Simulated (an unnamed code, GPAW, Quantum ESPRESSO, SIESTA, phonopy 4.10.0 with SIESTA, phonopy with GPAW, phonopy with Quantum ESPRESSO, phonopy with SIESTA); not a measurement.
# CsPbCl3 (Pm-3m): frozen phonons in the unit cell, part 3 of 3

Wanted: relaxed cell and Γ modes of CsPbCl3 (Pm-3m), from more than one program.

Quantum ESPRESSO 7.5; DFT LDA, plane waves, GBRV ultrasoft pseudopotentials (first level; the others are named where they enter).

So far, highest optical zone-centre mode (no LO-TO term) (cm⁻¹): step 5 (from forces to phonons, Quantum ESPRESSO LDA (own cell)) 163; step 8 (force constants by phonopy, GPAW LDA (own cell)) 161.

## Step 12: Force constants by phonopy, SIESTA LDA DZP (own cell)

Level of this step: DFT LDA, numerical atomic orbitals (DZP), PseudoDojo norm-conserving pseudopotentials converted to PSML (phonopy 4.10.0 with SIESTA).

The input, phonons.py:

```python
import numpy as np
import phonopy

ph = phonopy.load('phonopy_disp.yaml', produce_fc=False, is_nac=False)
f = np.load('forces.npy')
ph.forces = f - f.mean(axis=1, keepdims=True)
ph.produce_force_constants()
ph.symmetrize_force_constants()
ph.run_qpoints([[0, 0, 0]])
print('THz', np.round(ph.qpoints.frequencies[0], 3))
ph.set_irreps([0, 0, 0], degeneracy_tolerance=0.05)
ph.show_irreps()
```

Started as:

```sh
$ python phonons.py
```

The log of the run:

```text
THz [-0.81  -0.81  -0.81  -0.716 -0.716 -0.716 -0.    -0.     0.     0.957
  0.957  0.957  5.644  5.644  5.644]

-------------------------------
  Irreducible representations
-------------------------------
q-point: [0. 0. 0.]
Point group: m-3m
Point group at q-point: m-3m

Original rotation matrices:

     1         2         3         4         5         6
 --------  --------  --------  --------  --------  --------
  1  0  0  -1  0  0   0 -1  0   0  1  0  -1  0  0   1  0  0
  0  1  0   0 -1  0   1  0  0  -1  0  0   0 -1  0   0  1  0
  0  0  1   0  0 -1   0  0  1   0  0 -1   0  0  1   0  0 -1

     7         8         9        10        11        12
 --------  --------  --------  --------  --------  --------
[...]
13        14        15        16        17        18
 --------  --------  --------  --------  --------  --------
[...]
37        38        39        40        41        42
[...]
43        44        45        46        47        48
[...]
Transformation matrix:

 1.000  0.000  0.000
 0.000  1.000  0.000
[...]
C2        sgd       C3        S6        C4        S4
[...]
C3        S6        C2        sgd       C3        S6
[...]
C4        S4        C3        S6        C4        S4
[...]
C3        S6        C2        sgd       C3        S6
 --------  --------  --------  --------  --------  --------
[...]
C2        sgd       C3        S6        C4        S4
 --------  --------  --------  --------  --------  --------
[...]
0  0 -1   0  0  1   0  0 -1   0  0  1   0  0 -1   0  0  1
  0 -1  0   0  1  0  -1  0  0   1  0  0   0  1  0   0 -1  0

Character table:

  1 (  -0.810): T2u
    ( 3,   0.0) ( 3, 180.0) ( 1, 180.0) ( 1,   0.0) ( 1, 180.0) ( 1,   0.0)
    ( 1, 180.0) ( 1,   0.0) ( 1, 180.0) ( 1,   0.0) ( 1,   0.0) ( 1, 180.0)
    ( 1, 180.0) ( 1,   0.0) ( 1,   0.0) ( 1, 180.0) ( 0,   0.0) ( 0,   0.0)
[...]
4 (  -0.716): T1u
[...]
7 (  -0.000): T1u
[...]
10 (   0.957): T1u
[...]
13 (   5.644): T1u
[...]
( 0,   0.0) ( 0,   0.0) ( 1, 180.0) ( 1,   0.0) ( 0,   0.0) ( 0,   0.0)
    ( 1, 180.0) ( 1,   0.0) ( 0,   0.0) ( 0,   0.0) ( 1,   0.0) ( 1, 180.0)
```

Worked out from the results:

| Item | Value |
| --- | --- |
| highest optical zone-centre mode (no LO-TO term) | 188.3 cm⁻¹ |
| lowest optical zone-centre mode | -27.02 cm⁻¹ |

No LO-TO term; unit eigenvectors of the mass-weighted matrix. The modes at Γ (shares of kinetic energy by element, %) (negative means imaginary):

```
mode  frequency (cm⁻¹)  symmetry  Cs %  Pb %  Cl %
   1             -27.0       T2u     0     0   100
   2             -27.0       T2u     0     0   100
   3             -27.0       T2u     0     0   100
   4             -23.9       T1u    30     0    69
   5             -23.9       T1u    30     0    69
   6             -23.9       T1u    30     0    69
   7               0.0       T1u    30    46    24
   8               0.0       T1u    30    46    24
   9               0.0       T1u    30    46    24
  10              31.9       T1u    40    40    20
  11              31.9       T1u    40    40    20
  12              31.9       T1u    40    40    20
  13             188.3       T1u     0    13    87
  14             188.3       T1u     0    13    87
  15             188.3       T1u     0    13    87
```

Displacements in mode 1 (-27.0 cm⁻¹), the largest set to 1:
```
Cs1  0.00  0.00  0.00
Pb2  0.00  0.00  0.00
Cl3  1.00  0.03  0.00
Cl4  0.00 -0.03  0.11
Cl5 -1.00  0.00 -0.11
```

Displacements in mode 12 (31.9 cm⁻¹), the largest set to 1:
```
Cs1 -1.00 -0.21 -0.08
Pb2  0.80  0.17  0.06
Cl3 -0.83 -0.18  0.05
Cl4  0.72 -0.18 -0.06
Cl5 -0.83  0.15 -0.06
```

The highest optical mode goes from 163 cm⁻¹ in the first level to 188 cm⁻¹, in a cell 1.1 % larger, far more than the cell should explain.

## Step 13: Side by side: Quantum ESPRESSO LDA GBRV ultrasoft 40 (own cell) and SIESTA LDA DZP (own cell)

Worked out from the results:

```yaml
root_mean_square_difference: 14.03 cm⁻¹
largest_difference: 25.14 cm⁻¹
```

Optical modes, paired by symmetry label. Frequencies side by side, by row:

```
q (reciprocal lattice)  mode  Quantum ESPRESSO LDA GBRV ultrasoft 40 (own cell) (cm⁻¹)  SIESTA LDA DZP (own cell) (cm⁻¹)
                 0 0 0     1                                                    -29.21                            -23.87
                 0 0 0     2                                                    -29.21                            -23.87
                 0 0 0     3                                                    -29.21                            -23.87
                 0 0 0     4                                                    -21.77                            -27.02
                 0 0 0     5                                                    -21.77                            -27.02
                 0 0 0     6                                                    -21.77                            -27.02
                 0 0 0    10                                                      41.9                             31.94
                 0 0 0    11                                                      41.9                             31.94
                 0 0 0    12                                                      41.9                             31.94
                 0 0 0    13                                                     163.1                             188.3
                 0 0 0    14                                                     163.1                             188.3
                 0 0 0    15                                                     163.1                             188.3
```

The largest difference on the solved modes is 25.1 cm⁻¹, 15 % of the first level's highest frequency, on a mode that goes from 163 to 188 cm⁻¹.

## Step 14: All levels side by side

Results are set side by side.

Optical modes at the zone centre, no LO-TO term. Levels:

```
                                            level  volume (Å³/atom)  highest (cm⁻¹)  median (cm⁻¹)  lowest optical (cm⁻¹)  imaginary modes
Quantum ESPRESSO LDA GBRV ultrasoft 40 (own cell)             33.56           163.1           10.1                  -29.2                6
                          GPAW LDA 600 (own cell)             33.53           160.5           11.3                    -27                6
                        SIESTA LDA DZP (own cell)             33.94           188.3              4                    -27                6
```

The highest mode spans 160.5 to 188.3 cm⁻¹ over the rows.

## Step 15: Summary of results

```yaml
space_group_after_relaxation: Pm-3m
highest_and_lowest_optical_mode_quantum_espresso_lda_gbrv_ultrasoft_40_own_cell: 163 and -29 cm⁻¹
highest_and_lowest_optical_mode_gpaw_lda_600_own_cell: 160 and -27 cm⁻¹
highest_and_lowest_optical_mode_siesta_lda_dzp_own_cell: 188 and -27 cm⁻¹
highest_optical_zone_centre_mode_no_lo_to_term_first_level: 163.1 cm⁻¹
```

With Quantum ESPRESSO LDA the optical modes of CsPbCl3 at the zone centre run from 29i to 163 cm⁻¹, so the structure is a saddle point at this level. Without the LO-TO term the highest polar mode is the transverse one. Each in its own relaxed cell, GPAW LDA 600 misses Quantum ESPRESSO LDA GBRV ultrasoft 40 by 1.2 %, and SIESTA LDA DZP, the farthest, misses it by 8.6 % of its highest frequency (root mean square). GPAW LDA 600 (own cell) and SIESTA LDA DZP (own cell) stand 9.4 % apart by the same measure. Imaginary modes count as negative numbers here; near zero a small change of the force constants moves a frequency far, so these shares overstate differences in soft modes and another measure could rank the levels otherwise. Where modes are paired by rank, a crossing of modes can hide larger changes than these shares show. Every level has imaginary modes at the zone centre, so this structure is a saddle point. No LO-TO term was added to the displaced-cell results, so polar modes near Γ lack their splitting. These are harmonic frequencies at zero temperature: anharmonic shifts and linewidths and thermal expansion are left out. Spin-orbit coupling is left out, which can matter for the heavy elements here. The unnamed code's run uses PAW files made for PBE under another functional.

Wall times in the study that this comes from, which may hold more runs than are used here (LDA, CsPbCl3, 5 atoms), on shared hosts:

| program | run | k-mesh | cutoff | basis | supercell | hardware | wall time |
| --- | --- | --- | --- | --- | --- | --- | --- |
| unnamed code | SCF | 4×4×4 | 420 eV | – | – | 4 threads of Intel Xeon at 2.70GHz | 2 s |

[Host names and launcher messages were left out of these logs when they were recorded.]

[Logs are printed without paths, hosts, clocks, repeated set-up lines and the standing remarks that a program may print on its own settings, such as how far it seeks lower states.]

[Hosts, paths, dates, database ids (printed as entryN), source tags and the programs' standing remarks are cut or masked in the printed files.]
